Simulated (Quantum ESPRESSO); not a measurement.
**Magnetic state of CrAgS2 from several starts**

A self-consistent run ends on one state, which hangs on the start. Several orders of CrAgS2 are started in Quantum ESPRESSO and their energies compared.

Calculated with Quantum ESPRESSO 7.5; PBEsol; plane waves with GBRV 1.5 PBEsol potentials, no spin-orbit coupling.

The database entry behind the starting cell differs from later determinations by our own check (c about 0.3 % short), so it need not match the best structure at ambient conditions.

## 1. The starting structure

The structure is trigonal, space group R3m (No. 160). The conventional cell has a = 3.497 Å, b = 3.497 Å, c = 20.481 Å, α = 90.00°, β = 90.00°, γ = 120.00°. Nearest to Cr lie 6 S at 2.39 to 2.45 Å. Nearest to Ag lie 4 S at 2.36 to 2.71 Å. Nearest to S lie 1 Ag at 2.36 Å and 3 Cr at 2.39 Å. Nearest to S lie 3 Cr at 2.45 Å and 3 Ag at 2.71 Å. Farther neighbours and most contacts between anions are not listed.

The cell comes from the Crystallography Open Database.

## 2. Run 1 (ferro +)

The signs are those of the starting moments on the seeded atoms, the atoms that are given a moment.

pw.in

```
&CONTROL
  calculation = 'scf'
  prefix = 'pwscf'
  outdir = './tmp'
  pseudo_dir = './pseudo'
  disk_io = 'nowf'
/
&SYSTEM
  ibrav = 0
  celldm(1) = 8
  nat = 4
  ntyp = 3
  ecutwfc = 40
  ecutrho = 280
  nbnd = 33
  occupations = 'smearing'
  smearing = 'fd'
  degauss = 0.00367493
  nspin = 2
  starting_magnetization(1) = 0.2143
  starting_magnetization(2) = 0
  starting_magnetization(3) = 0
/
&ELECTRONS
  conv_thr = 8d-09
  electron_maxstep = 150
  mixing_beta = 0.3
/
ATOMIC_SPECIES
Cr     51.9961 cr_pbesol_v1.5.uspp.F.UPF
Ag    107.8682 ag_pbesol_v1.4.uspp.F.UPF
S      32.0600 s_pbesol_v1.4.uspp.F.UPF
CELL_PARAMETERS alat
   0.4130705092666    0.2384863697119    1.6126450316025
  -0.4130705092666    0.2384863697119    1.6126450316025
   0.0000000000000   -0.4769727394473    1.6126450316025
ATOMIC_POSITIONS crystal
Cr      0.0000000000    0.0000000000    0.0000000000
Ag      0.1560000000    0.1560000000    0.1560000000
S       0.2713000000    0.2713000000    0.2713000000
S       0.7341000000    0.7341000000    0.7341000000
K_POINTS automatic
6 6 6 0 0 0
```

On the command line:

```sh
$ OMP_NUM_THREADS=1 mpirun -n 4 pw.x -nk 4 -in pw.in > pw.out
```

The program printed:

```text
Program PWSCF v.7.5 starts

     Message from routine setup:
     using ibrav=0 with symmetry is DISCOURAGED, use correct ibrav instead

     K-points division:     npool     =       4
     Subspace diagonalization in iterative solution of the eigenvalue problem:

     G-vector sticks info
     --------------------
     sticks:   dense  smooth     PW     G-vecs:    dense   smooth      PW
     Sum        1917    1101    361                38649    16617    3167

     Using Slab Decomposition

     bravais-lattice index     =            0
     lattice parameter (alat)  =       8.0000  a.u.
     unit-cell volume          =     488.0314 (a.u.)^3
     number of atoms/cell      =            4
     number of atomic types    =            3
     number of electrons       =        45.00
     number of Kohn-Sham states=           33
     kinetic-energy cutoff     =      40.0000  Ry
     charge density cutoff     =     280.0000  Ry
     scf convergence threshold =      8.0E-09
     mixing beta               =       0.3000
     number of iterations used =            8  plain     mixing
     Exchange-correlation= SLA  PW   PSX  PSC
                           (   1   4  10   8   0   0   0)

     celldm(1)=   8.000000  celldm(2)=   0.000000  celldm(3)=   0.000000
     celldm(4)=   0.000000  celldm(5)=   0.000000  celldm(6)=   0.000000

     crystal axes: (cart. coord. in units of alat)
               a(1) = (   0.413071   0.238486   1.612645 )
               a(2) = (  -0.413071   0.238486   1.612645 )
               a(3) = (   0.000000  -0.476973   1.612645 )

     reciprocal axes: (cart. coord. in units 2 pi/alat)
               b(1) = (  1.210447  0.698852  0.206700 )
               b(2) = ( -1.210447  0.698852  0.206700 )
               b(3) = ( -0.000000 -1.397704  0.206700 )

     PseudoPot. # 1 for Cr read from file:
     cr_pbesol_v1.5.uspp.F.UPF
     Pseudo is Ultrasoft + core correction, Zval = 14.0
     Generated by new atomic code, or converted to UPF format
     Using radial grid of  857 points,  6 beta functions with:
                l(1) =   0
                l(2) =   0
                l(3) =   1
                l(4) =   1
                l(5) =   2
                l(6) =   2
     Q(r) pseudized with  8 coefficients,  rinner =    0.950   0.950   0.950
                                                       0.950   0.950

     PseudoPot. # 2 for Ag read from file:
     ag_pbesol_v1.4.uspp.F.UPF
     Pseudo is Ultrasoft + core correction, Zval = 19.0
     Generated by new atomic code, or converted to UPF format
     Using radial grid of  887 points,  6 beta functions with:
                l(1) =   0
                l(2) =   0
                l(3) =   1
                l(4) =   1
                l(5) =   2
                l(6) =   2
     Q(r) pseudized with  6 coefficients,  rinner =    1.300   1.300   1.300
                                                       1.300   1.300

     PseudoPot. # 3 for S  read from file:
     s_pbesol_v1.4.uspp.F.UPF
     Pseudo is Ultrasoft + core correction, Zval =  6.0
     Generated by new atomic code, or converted to UPF format
     Using radial grid of  907 points,  6 beta functions with:
                l(1) =   0
                l(2) =   0
                l(3) =   1
                l(4) =   1
                l(5) =   2
                l(6) =   2
     Q(r) pseudized with  8 coefficients,  rinner =    1.300   1.300   1.300
                                                       1.300   1.300

     atomic species   valence    mass     pseudopotential
     Cr               14.00    51.99610     Cr( 1.00)
     Ag               19.00   107.86820     Ag( 1.00)
     S                 6.00    32.06000     S ( 1.00)

     Starting magnetic structure
     atomic species   magnetization
     Cr              0.214
     Ag              0.000
     S               0.000

      6 Sym. Ops. (no inversion) found

   Cartesian axes

     site n.     atom                  positions (alat units)
         1        Cr     tau(   1) = (   0.0000000   0.0000000   0.0000000  )
         2        Ag     tau(   2) = (   0.0000000  -0.0000000   0.7547179  )
         3        S      tau(   3) = (  -0.0000000  -0.0000000   1.3125318  )
         4        S      tau(   4) = (  -0.0000000  -0.0000000   3.5515282  )

     number of k points=    32  Fermi-Dirac smearing, width (Ry)=  0.0037
                       cart. coord. in units 2pi/alat
        k(    1) = (   0.0000000   0.0000000   0.0000000), wk =   0.0046296
        k(    2) = (  -0.0000000  -0.2329507   0.0344500), wk =   0.0277778
        k(    3) = (  -0.0000000  -0.4659013   0.0688999), wk =   0.0277778
        k(    4) = (   0.0000000   0.6988520  -0.1033499), wk =   0.0138889
        k(    5) = (  -0.2017412  -0.1164753   0.0688999), wk =   0.0277778
        [... 27 further k-points ...]

     Dense  grid:    38649 G-vectors     FFT dimensions: (  72,  72,  72)

     Smooth grid:    16617 G-vectors     FFT dimensions: (  60,  60,  60)

     Check: negative core charge=   -0.000003
     Generating pointlists ...
     new r_m :   0.2325 (alat units)  1.8597 (a.u.) for type    1
     new r_m :   0.2301 (alat units)  1.8408 (a.u.) for type    2
     new r_m :   0.2301 (alat units)  1.8408 (a.u.) for type    3

     Initial potential from superposition of free atoms

     starting charge      43.4999, renormalised to      45.0000

     negative rho (up, down):  6.965E-04 4.465E-04
     Starting wfcs are   31 randomized atomic wfcs +    2 random wfcs

     Self-consistent Calculation

     iteration #  1     ecut=    40.00 Ry     beta= 0.30
     Davidson diagonalization with overlap
     ethr =  1.00E-02,  avg # of iterations =  5.4

     negative rho (up, down):  6.797E-05 5.187E-05

     total energy              =    -491.87054028 Ry
     estimated scf accuracy    <      61.05430283 Ry

     total magnetization       =     0.38 Bohr mag/cell
     absolute magnetization    =     0.76 Bohr mag/cell

     iteration #  2     ecut=    40.00 Ry     beta= 0.30
     Davidson diagonalization with overlap
     ethr =  1.00E-02,  avg # of iterations =  4.4

     negative rho (up, down):  1.207E-04 1.053E-04

     total energy              =    -516.12932180 Ry
     estimated scf accuracy    <     107.72266825 Ry

     total magnetization       =     0.03 Bohr mag/cell
     absolute magnetization    =     0.11 Bohr mag/cell

     iteration #  3     ecut=    40.00 Ry     beta= 0.30
     Davidson diagonalization with overlap
     ethr =  1.00E-02,  avg # of iterations =  4.5

     negative rho (up, down):  2.670E-04 3.661E-04

     total energy              =    -519.72387095 Ry
     estimated scf accuracy    <      20.61136805 Ry

     total magnetization       =     0.03 Bohr mag/cell
     absolute magnetization    =     0.12 Bohr mag/cell

     [... further iterations left out ...]

     iteration # 16     ecut=    40.00 Ry     beta= 0.30
     Davidson diagonalization with overlap
     ethr =  3.17E-08,  avg # of iterations =  2.3

     negative rho (up, down):  0.000E+00 3.317E-03

     total energy              =    -519.09659368 Ry
     estimated scf accuracy    <       0.00000467 Ry

     total magnetization       =     3.00 Bohr mag/cell
     absolute magnetization    =     3.30 Bohr mag/cell

     iteration # 17     ecut=    40.00 Ry     beta= 0.30
     Davidson diagonalization with overlap
     ethr =  1.04E-08,  avg # of iterations =  1.0

     negative rho (up, down):  0.000E+00 3.319E-03

     total energy              =    -519.09659440 Ry
     estimated scf accuracy    <       0.00000011 Ry

     total magnetization       =     3.00 Bohr mag/cell
     absolute magnetization    =     3.30 Bohr mag/cell

     iteration # 18     ecut=    40.00 Ry     beta= 0.30
     Davidson diagonalization with overlap
     ethr =  2.53E-10,  avg # of iterations =  4.0

     negative rho (up, down):  0.000E+00 3.321E-03

     total energy              =    -519.09659449 Ry
     estimated scf accuracy    <       0.00000008 Ry

     total magnetization       =     3.00 Bohr mag/cell
     absolute magnetization    =     3.30 Bohr mag/cell

     iteration # 19     ecut=    40.00 Ry     beta= 0.30
     Davidson diagonalization with overlap
     ethr =  1.79E-10,  avg # of iterations =  1.5

     negative rho (up, down):  0.000E+00 3.321E-03

     Magnetic moment per site  (integrated on atomic sphere of radius R)
     atom   1 (R=0.232)  charge= 11.8559  magn=  2.6833
     atom   2 (R=0.230)  charge= 16.4008  magn=  0.0053
     atom   3 (R=0.230)  charge=  4.0016  magn= -0.0683
     atom   4 (R=0.230)  charge=  3.9733  magn= -0.0285

     End of self-consistent calculation

     [... lines left out ...]
     the Fermi energy is    10.5265 ev

!    total energy              =    -519.09659453 Ry
     estimated scf accuracy    <          4.9E-09 Ry
     smearing contrib. (-TS)   =      -0.00000585 Ry
     internal energy E=F+TS    =    -519.09658868 Ry

     The total energy is F=E-TS. E is the sum of the following terms:
     one-electron contribution =    -283.93243499 Ry
     hartree contribution      =     158.32402372 Ry
     xc contribution           =     -67.76878775 Ry
     ewald contribution        =    -325.71938966 Ry

     total magnetization       =     3.00 Bohr mag/cell
     absolute magnetization    =     3.30 Bohr mag/cell

     convergence has been achieved in  19 iterations

=------------------------------------------------------------------------------=
   JOB DONE.
=------------------------------------------------------------------------------=
```

It took 2.2 min on 4 MPI ranks of Intel Xeon Platinum 8488C (Sapphire Rapids), shared host; peak memory 0.81 GiB.

Spin moment in the atom's sphere by atom:

```tsv
atom	spin moment in the atom's sphere (μB)
Cr1	2.68
Ag2	0.01
S3	-0.07
S4	-0.03
```

Read from the output:

```yaml
smearing_term_ts: 7.96e-5 eV
magnetization: 3 μB
absolute_magnetization: 3.302 μB
final_state: ferromagnetic
```

## 3. Start 2: antiferro q=(0,0,1/2) +−

The cell is doubled to 8 atoms to hold this order. The wavevector q is in fractions of the reciprocal vectors of the crystal's primitive cell, as the cells of these inputs are built from it; moments change sign between cells as cos(2π q·R).

pw.in

```
&CONTROL
  calculation = 'scf'
  prefix = 'pwscf'
  outdir = './tmp'
  pseudo_dir = './pseudo'
  disk_io = 'nowf'
/
&SYSTEM
  ibrav = 0
  celldm(1) = 8
  nat = 8
  ntyp = 4
  ecutwfc = 40
  ecutrho = 280
  nbnd = 58
  occupations = 'smearing'
  smearing = 'fd'
  degauss = 0.00367493
  nspin = 2
  starting_magnetization(1) = 0.2143
  starting_magnetization(2) = -0.2143
  starting_magnetization(3) = 0
  starting_magnetization(4) = 0
/
&ELECTRONS
  conv_thr = 1.6d-08
  electron_maxstep = 150
  mixing_beta = 0.3
/
ATOMIC_SPECIES
Cr1    51.9961 cr_pbesol_v1.5.uspp.F.UPF
Cr2    51.9961 cr_pbesol_v1.5.uspp.F.UPF
Ag    107.8682 ag_pbesol_v1.4.uspp.F.UPF
S      32.0600 s_pbesol_v1.4.uspp.F.UPF
CELL_PARAMETERS alat
   0.4130705092666    0.2384863697119    1.6126450316025
  -0.4130705092666    0.2384863697119    1.6126450316025
   0.0000000000000   -0.9539454788947    3.2252900632050
ATOMIC_POSITIONS crystal
Cr1     0.0000000000    0.0000000000    0.0000000000
Cr2     0.0000000000    0.0000000000    0.5000000000
Ag      0.1560000000    0.1560000000    0.0780000000
Ag      0.1560000000    0.1560000000    0.5780000000
S       0.2713000000    0.2713000000    0.1356500000
S       0.2713000000    0.2713000000    0.6356500000
S       0.7341000000    0.7341000000    0.3670500000
S       0.7341000000    0.7341000000    0.8670500000
K_POINTS automatic
6 6 3 0 0 0
```

The program printed:

```text
[banner, memory and clock lines left out]
Program PWSCF v.7.5 starts

     Message from routine setup:
     using ibrav=0 with symmetry is DISCOURAGED, use correct ibrav instead

     bravais-lattice index     =            0
     lattice parameter (alat)  =       8.0000  a.u.
     unit-cell volume          =     976.0628 (a.u.)^3
     number of atoms/cell      =            8
     number of atomic types    =            4
     number of electrons       =        90.00
     number of Kohn-Sham states=           58
     kinetic-energy cutoff     =      40.0000  Ry
     charge density cutoff     =     280.0000  Ry
     scf convergence threshold =      1.6E-08
     mixing beta               =       0.3000
     number of iterations used =            8  plain     mixing
     Exchange-correlation= SLA  PW   PSX  PSC
                           (   1   4  10   8   0   0   0)

     celldm(1)=   8.000000  celldm(2)=   0.000000  celldm(3)=   0.000000
     celldm(4)=   0.000000  celldm(5)=   0.000000  celldm(6)=   0.000000

     crystal axes: (cart. coord. in units of alat)
               a(1) = (   0.413071   0.238486   1.612645 )
               a(2) = (  -0.413071   0.238486   1.612645 )
               a(3) = (   0.000000  -0.953945   3.225290 )

     reciprocal axes: (cart. coord. in units 2 pi/alat)
               b(1) = (  1.210447  0.698852  0.206700 )
               b(2) = ( -1.210447  0.698852  0.206700 )
               b(3) = ( -0.000000 -0.698852  0.103350 )

     PseudoPot. # 1 for Cr read from file:
     cr_pbesol_v1.5.uspp.F.UPF
     Pseudo is Ultrasoft + core correction, Zval = 14.0

     PseudoPot. # 2 for Cr read from file:
     cr_pbesol_v1.5.uspp.F.UPF
     Pseudo is Ultrasoft + core correction, Zval = 14.0

     PseudoPot. # 3 for Ag read from file:
     ag_pbesol_v1.4.uspp.F.UPF
     Pseudo is Ultrasoft + core correction, Zval = 19.0

     PseudoPot. # 4 for S  read from file:
     s_pbesol_v1.4.uspp.F.UPF
     Pseudo is Ultrasoft + core correction, Zval =  6.0

     atomic species   valence    mass     pseudopotential
     Cr1              14.00    51.99610     Cr( 1.00)
     Cr2              14.00    51.99610     Cr( 1.00)
     Ag               19.00   107.86820     Ag( 1.00)
     S                 6.00    32.06000     S ( 1.00)

     Starting magnetic structure
     atomic species   magnetization
     Cr1             0.214
     Cr2            -0.214
     Ag              0.000
     S               0.000

      2 Sym. Ops. (no inversion) found

   Cartesian axes

     site n.     atom                  positions (alat units)
         1        Cr1    tau(   1) = (   0.0000000   0.0000000   0.0000000  )
         2        Cr2    tau(   2) = (   0.0000000  -0.4769727   1.6126450  )
         3        Ag     tau(   3) = (   0.0000000  -0.0000000   0.7547179  )
         4        Ag     tau(   4) = (   0.0000000  -0.4769727   2.3673629  )
         5        S      tau(   5) = (  -0.0000000  -0.0000000   1.3125318  )
         6        S      tau(   6) = (  -0.0000000  -0.4769727   2.9251768  )
         7        S      tau(   7) = (  -0.0000000  -0.0000000   3.5515282  )
         8        S      tau(   8) = (  -0.0000000  -0.4769727   5.1641732  )

     number of k points=    34  Fermi-Dirac smearing, width (Ry)=  0.0037
                       cart. coord. in units 2pi/alat
        k(    1) = (   0.0000000   0.0000000   0.0000000), wk =   0.0092593
        k(    2) = (  -0.0000000  -0.2329507   0.0344500), wk =   0.0185185
        k(    3) = (  -0.2017412   0.1164753   0.0344500), wk =   0.0370370
        k(    4) = (  -0.2017412  -0.1164753   0.0688999), wk =   0.0370370
        k(    5) = (  -0.2017412   0.3494260   0.0000000), wk =   0.0370370
        [... 29 further k-points ...]

     Dense  grid:    77257 G-vectors     FFT dimensions: (  72,  72, 144)

     Smooth grid:    33311 G-vectors     FFT dimensions: (  60,  60, 120)

     Check: negative core charge=   -0.000003
     Generating pointlists ...
     new r_m :   0.2325 (alat units)  1.8597 (a.u.) for type    1
     new r_m :   0.2325 (alat units)  1.8597 (a.u.) for type    2
     new r_m :   0.2301 (alat units)  1.8408 (a.u.) for type    3
     new r_m :   0.2301 (alat units)  1.8408 (a.u.) for type    4

     Initial potential from superposition of free atoms

     starting charge      86.9997, renormalised to      90.0000

     negative rho (up, down):  1.143E-03 1.143E-03
     Starting wfcs are   62 randomized atomic wfcs

     Self-consistent Calculation

     iteration #  1     ecut=    40.00 Ry     beta= 0.30
     Davidson diagonalization with overlap
     ethr =  1.00E-02,  avg # of iterations =  5.5

     negative rho (up, down):  1.091E-04 1.090E-04

     total energy              =    -983.91579425 Ry
     estimated scf accuracy    <     121.67671147 Ry

     total magnetization       =    -0.00 Bohr mag/cell
     absolute magnetization    =     1.25 Bohr mag/cell

     iteration #  2     ecut=    40.00 Ry     beta= 0.30
     Davidson diagonalization with overlap
     ethr =  1.00E-02,  avg # of iterations =  4.9

     negative rho (up, down):  2.163E-04 2.161E-04

     total energy              =   -1032.37402478 Ry
     estimated scf accuracy    <     214.43930629 Ry

     total magnetization       =    -0.00 Bohr mag/cell
     absolute magnetization    =     0.22 Bohr mag/cell

     [... further iterations left out ...]

     iteration # 23     ecut=    40.00 Ry     beta= 0.30
     Davidson diagonalization with overlap
     ethr =  1.68E-10,  avg # of iterations =  2.0

     negative rho (up, down):  3.151E-03 3.151E-03

     total energy              =   -1038.19273547 Ry
     estimated scf accuracy    <       0.00000002 Ry

     total magnetization       =     0.00 Bohr mag/cell
     absolute magnetization    =     6.33 Bohr mag/cell

     iteration # 24     ecut=    40.00 Ry     beta= 0.30
     Davidson diagonalization with overlap
     ethr =  2.08E-11,  avg # of iterations =  3.9

     negative rho (up, down):  3.151E-03 3.151E-03

     Magnetic moment per site  (integrated on atomic sphere of radius R)
     atom   1 (R=0.232)  charge= 11.8498  magn=  2.5747
     atom   2 (R=0.232)  charge= 11.8498  magn= -2.5747
     atom   3 (R=0.230)  charge= 16.4012  magn=  0.0033
     atom   4 (R=0.230)  charge= 16.4012  magn= -0.0033
     atom   5 (R=0.230)  charge=  4.0020  magn= -0.0240
     atom   6 (R=0.230)  charge=  4.0020  magn=  0.0240
     atom   7 (R=0.230)  charge=  3.9710  magn=  0.0143
     atom   8 (R=0.230)  charge=  3.9710  magn= -0.0143

     End of self-consistent calculation

     [... lines left out ...]
     the Fermi energy is    10.4945 ev

!    total energy              =   -1038.19273549 Ry
     estimated scf accuracy    <          5.7E-09 Ry
     smearing contrib. (-TS)   =      -0.00000352 Ry
     internal energy E=F+TS    =   -1038.19273197 Ry

     The total energy is F=E-TS. E is the sum of the following terms:
     one-electron contribution =    -567.78276158 Ry
     hartree contribution      =     316.52697331 Ry
     xc contribution           =    -135.49816439 Ry
     ewald contribution        =    -651.43877931 Ry

     total magnetization       =     0.00 Bohr mag/cell
     absolute magnetization    =     6.33 Bohr mag/cell

     convergence has been achieved in  24 iterations
```

The job ended after 9.1 min (4 MPI ranks; peak memory 1.5 GiB).

Spin moment in the atom's sphere by atom:

```tsv
atom	spin moment in the atom's sphere (μB)
Cr1	2.57
Cr2	-2.57
Ag3	0.00
Ag4	0.00
S5	-0.02
S6	0.02
S7	0.01
S8	-0.01
```

Read from the output:

```yaml
smearing_term_ts: 4.79e-5 eV
magnetization: 0 μB
absolute_magnetization: 6.334 μB
final_state: antiferromagnetic
```

(Continued in part 2 of 2.)

[Logs and program files are shortened in this print: banners, set-up blocks, solver, clock and traceback lines can be left out without a mark of their own.]

[Logs are printed without paths, hosts, clocks, repeated set-up lines and the standing remarks that a program may print on its own settings, such as how far it seeks lower states.]

[Hosts, paths, dates, database ids (printed as entryN), source tags and the programs' standing remarks are cut or masked in the printed files.]

[Where a cell is said to come from a database of computed structures, the database is the Materials Project.]
